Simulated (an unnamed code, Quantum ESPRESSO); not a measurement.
# Debye temperature of cubic silicon carbide from its elastic constants, and its heat capacity at 500 K

Cubic silicon carbide, the zinc-blende polytype, is deposited from vapour as dense polycrystalline parts for furnaces and mirrors. How fast such a part warms depends on its heat capacity, and at 500 K that is still well short of its classical limit. Three elastic constants and the density are enough for an estimate through the Debye temperature. The first attempt below contains an error, which a check on the sound velocities exposes and which is then corrected.

## From stiffness to heat capacity

A cubic crystal resists shear in two ways. Of the five independent shears, two meet the stiffness $(C_{11}-C_{12})/2$ and three meet $C_{44}$. In a random polycrystal, uniform strain (Voigt) averages the stiffnesses and uniform stress (Reuss) averages their inverses:

$$G_V=\frac{C_{11}-C_{12}+3C_{44}}{5},\qquad \frac{1}{G_R}=\frac15\left(\frac{4}{C_{11}-C_{12}}+\frac{3}{C_{44}}\right).$$

These bound the true shear modulus, and Hill's approximation takes their mean, $G$. The bulk modulus $K=(C_{11}+2C_{12})/3$ is the same in both pictures.

The polycrystal is now treated as an isotropic continuum of density $\rho$. It carries one longitudinal and two transverse waves, with $\rho v_l^2=K+\tfrac43G$ and $\rho v_t^2=G$. Counting standing waves gives the density of modes per unit volume,

$$g(\omega)=\frac{\omega^2}{2\pi^2}\sum_{i=1}^{3}\frac{1}{v_i^3}=\frac{3\omega^2}{2\pi^2v_m^3},$$

where a single mean velocity $v_m$ stands for all three waves.

Debye's approximation extends this low-frequency law to all modes and cuts it off at three modes an atom. With $V_a$ the volume an atom,

$$q_D=\left(\frac{6\pi^2}{V_a}\right)^{1/3},\qquad k_B\Theta_D=\hbar v_mq_D.$$

Giving each mode the energy of a harmonic oscillator and differentiating with respect to $T$ yields, for a mole of atoms,

$$C_D=\frac{9R}{x_D^3}\,I,\qquad I=\int_0^{x_D}\frac{t^4e^t}{(e^t-1)^2}\,dt,\qquad x_D=\frac{\Theta_D}{T}.$$

## Data and sound velocities

The elastic constants are computed in the local density approximation (LDA), with the ions relaxed under strain. They are static values, without zero-point motion. The starting structure came from the Crystallography Open Database.

| quantity | symbol | value | unit | origin |
| --- | --- | --- | --- | --- |
| elastic constant C₁₁, ions relaxed, 0 K | $C_{11}$ | 403.2 | GPa | computed [1] |
| elastic constant C₁₂, ions relaxed, 0 K | $C_{12}$ | 142.6 | GPa | computed [1] |
| elastic constant C₄₄, ions relaxed, 0 K | $C_{44}$ | 251.8 | GPa | computed [1] |
| mean atomic mass | $\bar M$ | 20.048 | u | tabulated atomic mass (natural abundance) |
| volume an atom | $V_a$ | 10.141 | Å³ | computed [1] |
| temperature | $T$ | 500 | K | chosen condition |
| highest frequency of the computed spectrum | $\tilde\nu_{\max}$ | 972.5 | cm⁻¹ | computed [2] |
| geometric mean frequency of the computed spectrum | $\tilde\nu_{\log}$ | 545.9 | cm⁻¹ | computed [2] |

[1] Computed: unnamed code, DFT LDA, scalar-relativistic, plane waves, PAW.

[2] Computed: unnamed code, DFT LDA, scalar-relativistic, plane waves, PseudoDojo norm-conserving pseudopotentials.

Constants: $u$ = 1.6605×10⁻²⁷ kg; $\hbar$ = 1.0546×10⁻³⁴ J s; $k_B$ = 1.3806×10⁻²³ J/K; $R$ = 8.3145 J/(mol K); $hc/k_B$ = 1.4388 K per cm⁻¹; $h$ = 6.6261×10⁻³⁴ J s.

The moduli are

$$K=\frac{403.2+2\times142.6}{3}=229.5\ \text{GPa},$$

$$G_V=\frac{403.2-142.6+3\times251.8}{5}=203.2\ \text{GPa},$$

$$G_R=\frac{5\times260.6\times251.8}{4\times251.8+3\times260.6}=183.4\ \text{GPa},$$

$$G=\frac{203.2+183.4}{2}=193.3\ \text{GPa}.$$

The density follows from the mean atomic mass and the volume an atom:

$$\rho=\frac{\bar M}{V_a}=\frac{20.048\times1.6605\times10^{-27}\ \text{kg}}{10.141\times10^{-30}\ \text{m}^3}=3283\ \text{kg/m}^3.$$

With $1\ \text{GPa}=10^9\ \text{Pa}$, the velocities are

$$v_l=\sqrt{\frac{487.2\times10^9}{3283}}=12180\ \text{m/s},\qquad v_t=\sqrt{\frac{193.3\times10^9}{3283}}=7673\ \text{m/s}.$$

## First attempt at the mean velocity

There are one longitudinal and two transverse waves, so their mean velocity is

$$v_m=\frac{12180+2\times7673}{3}=9175\ \text{m/s},$$

and the Debye temperature becomes

$$\Theta_D=\frac{1.0546\times10^{-34}}{1.3806\times10^{-23}}\times9175\times\left(\frac{6\pi^2}{10.141\times10^{-30}}\right)^{1/3}=1262\ \text{K}.$$

A limiting case tests this. If the longitudinal wave were infinitely fast, it would add nothing to the density of modes, and $3/v_m^3=2/v_t^3$ would give $v_m=(3/2)^{1/3}v_t$, about 14 per cent above $v_t$. No finite $v_l$ can take $v_m$ higher. The value just found lies about 20 per cent above $v_t$, which is impossible.

## The correction

The fault is the arithmetic mean. The density of modes contains $v^{-3}$, so the slow transverse waves supply most of the modes, and it is $v^{-3}$ that has to be averaged:

$$v_m=\left[\frac13\left(\frac{1}{12180^3}+\frac{2}{7673^3}\right)\right]^{-1/3}=8445\ \text{m/s}.$$

This is about a tenth above $v_t$ and within the limit. The Debye temperature is therefore

$$\Theta_D=\frac{1.0546\times10^{-34}}{1.3806\times10^{-23}}\times8445\times\left(\frac{6\pi^2}{10.141\times10^{-30}}\right)^{1/3}=1162\ \text{K}.$$

## Heat capacity at 500 K

The upper limit of the integral is $x_D=1162/500=2.324$. The integrand is tabulated at nine evenly spaced points; at $t=0$ it tends to $t^2$ and vanishes.

Integrand t⁴eᵗ/(eᵗ − 1)² at 9 even points from 0 to the upper limit (arithmetic):

| t | integrand | Simpson weight |
| --- | --- | --- |
| 0 | 0 | 1 |
| 0.2905 | 0.08380 | 4 |
| 0.5810 | 0.3282 | 2 |
| 0.8715 | 0.7132 | 4 |
| 1.162 | 1.208 | 2 |
| 1.452 | 1.775 | 4 |
| 1.743 | 2.373 | 2 |
| 2.034 | 2.963 | 4 |
| 2.324 | 3.508 | 1 |

Simpson's rule takes a third of the step times the weighted sum of the integrand:

$$I\approx\frac{0.2905}{3}\sum_j w_jf_j=3.241,$$

$$C_D=\frac{9\times8.3145\times3.241}{2.324^3}=19.32\ \text{J/(mol K)}.$$

The cut-off can also be written as a wavenumber and held against the computed phonon spectrum:

$$\tilde\nu_D=\frac{1162}{1.4388}=807.6\ \text{cm}^{-1}.$$

The computed spectrum reaches higher, to 972.5 cm⁻¹. In a Debye spectrum the mean of $\ln\omega$ is $\ln\omega_D-\tfrac13$, so its geometric mean is $e^{-1/3}\tilde\nu_D$, roughly 580 cm⁻¹. The computed geometric mean is lower, at 545.9 cm⁻¹. The real spectrum is thus wider than Debye's, with flat acoustic branches below and stiff optical modes above.

| step | symbol | value | unit |
| --- | --- | --- | --- |
| bulk modulus (Voigt and Reuss coincide in a cubic crystal) | $K$ | 229.5 | GPa |
| Voigt shear modulus | $G_V$ | 203.2 | GPa |
| Reuss shear modulus | $G_R$ | 183.4 | GPa |
| Hill shear modulus | $G$ | 193.3 | GPa |
| density | $\rho$ | 3283 | kg/m³ |
| longitudinal sound velocity of the polycrystal | $v_l$ | 12180 | m/s |
| transverse sound velocity | $v_t$ | 7673 | m/s |
| Debye mean velocity | $v_m$ | 8445 | m/s |
| Debye temperature from the elastic constants | $\Theta_D$ | 1162 | K |
| reduced Debye temperature | $x_D$ | 2.324 | – |
| integral of t⁴eᵗ/(eᵗ − 1)² from 0 to the upper limit | $I$ | 3.241 | – |
| Debye heat capacity, a mole of atoms | $C_D$ | 19.32 | J/(mol K) |
| Debye cut-off as a wavenumber, to hold against the highest frequency (and, times e^(−1/3), against the geometric mean) | $\tilde\nu_D$ | 807.6 | cm⁻¹ |

## Against the full phonon sum

The reference is the harmonic heat capacity summed over phonons from linear response, also in LDA but with different potentials.

The runs behind the computed values (settings):

| task | program | k mesh | q mesh or supercell | cutoff | occupations | volume an atom (Å³) | gap on the mesh (eV) |
| --- | --- | --- | --- | --- | --- | --- | --- |
| elastic | unnamed code | 12×12×12 | none | 420 eV | gaussian 0.02 eV | 10.141 | 1.30 |
| phonons by linear response | unnamed code | 12×12×12 | 4×4×4 | 1115.67 eV | fixed | 10.114 | 1.31 |

| quantity | model | reference value | unit | model less reference |
| --- | --- | --- | --- | --- |
| heat capacity at 500 K, against the sum over the computed phonon spectrum | 19.32 | 19.26 (a) | J/(mol K) | +0.060 (+0.3 %) |
| elastic Debye temperature, beside the one that reproduces the spectrum's mean square frequency (the high-temperature limit, a different moment) | 1162 | 1192 (a) | K | −30 (−2.5 %) |

(a) Full calculation, as in [2].

The Debye model gives the heat capacity 0.3 per cent too high. To judge that figure, the sensitivity to $\Theta_D$ is needed. Differentiating $C_D$ gives

$$\frac{d\ln C_D}{d\ln\Theta_D}=-3+\frac{x_Df(x_D)}{I}\approx-0.5,$$

with $f(x_D)$ the last integrand in the table. If all the moduli change by the same factor at fixed volume, $\Theta_D$ changes as its square root, so one per cent in the moduli moves $C_D$ by about a quarter of a per cent. Two sets of potentials can easily differ by that much, so a miss this small cannot be assigned to the Debye model alone.

The agreement does, however, contain a cancellation. A Debye spectrum with the correct mean square frequency would have $\Theta=1192$ K. By the slope above, its heat capacity would be about one per cent lower than the elastic estimate, and so somewhat below the full sum. The shape of the spectrum accounts for this: the heat capacity of an oscillator is a convex function of $\omega^2$, so at equal mean square a wider spectrum has the larger heat capacity. The elastic $\Theta_D$ is low enough to make up for the missing width.

Nor can the averaging promise 0.3 per cent. The shear bounds lie about a tenth apart, because $C_{44}$ is nearly twice $(C_{11}-C_{12})/2$. Taking either bound in place of Hill's mean would shift $\Theta_D$ by some 2.5 per cent and $C_D$ by a little over one per cent. A fair statement is that the elastic Debye temperature of 1162 K gives the heat capacity at 500 K to about one per cent of the full harmonic result.

Both sides share the LDA, so this tests the Debye model and not the functional. LDA stiffnesses are mostly too high; an excess of a few per cent would make the heat capacity too low by up to about one per cent.

## Where the formula holds

**Low temperature.** The elastic $\Theta_D$ is strictly the limit $T\to0$, where only long sound waves are excited. For this crystal that means roughly 20 K and below, where $C_V\propto T^3$. There the exact angular average of $v^{-3}$ over the single crystal should replace the averaged moduli.

**Between there and room temperature.** The flat acoustic branches fill before the optical modes do, and a single $\Theta_D$ is least reliable. The sum over the phonon spectrum takes over.

**High temperature.** From about 500 K upward the details of the spectrum matter less and less, and $C_V$ tends to $3R$. Far above $\Theta_D$, anharmonicity and the difference between $C_p$ and $C_V$ become the larger corrections.

**Size and doping.** The crystal must be much larger than the wavelength of the excited waves. In grains or films of a few nanometres, surface modes and discrete frequencies alter the low-temperature law. Heavy doping to metallic conduction adds an electronic term linear in $T$, which matters only at low temperature, where the lattice term has nearly vanished.

Measured cost of this study's runs, whether or not they are used above (LDA, SiC, 2 atoms), on shared hosts:

| program | run | k-mesh | cutoff | q-mesh | hardware | wall time |
| --- | --- | --- | --- | --- | --- | --- |
| unnamed code | cell relaxation | 10×10×10 | 590 eV | – | 4 threads of Arm Neoverse N1 | 4.1 s |
| unnamed code | elastic constants | 10×10×10 | 590 eV | – | 4 threads of Arm Neoverse N1 | 15 s |
| unnamed code | cell relaxation | 12×12×12 | 420 eV | – | 4 threads of Arm Neoverse N1 | 6.2 s |
| unnamed code | elastic constants | 12×12×12 | 420 eV | – | 4 threads of Arm Neoverse N1 | 17 s |
| unnamed code | DFPT phonons | 12×12×12 | 1115.7 eV | 4×4×4 | 8 threads of Intel Xeon at 2.70GHz | 90 s |

[This study's Quantum ESPRESSO runs used version 7.5.]
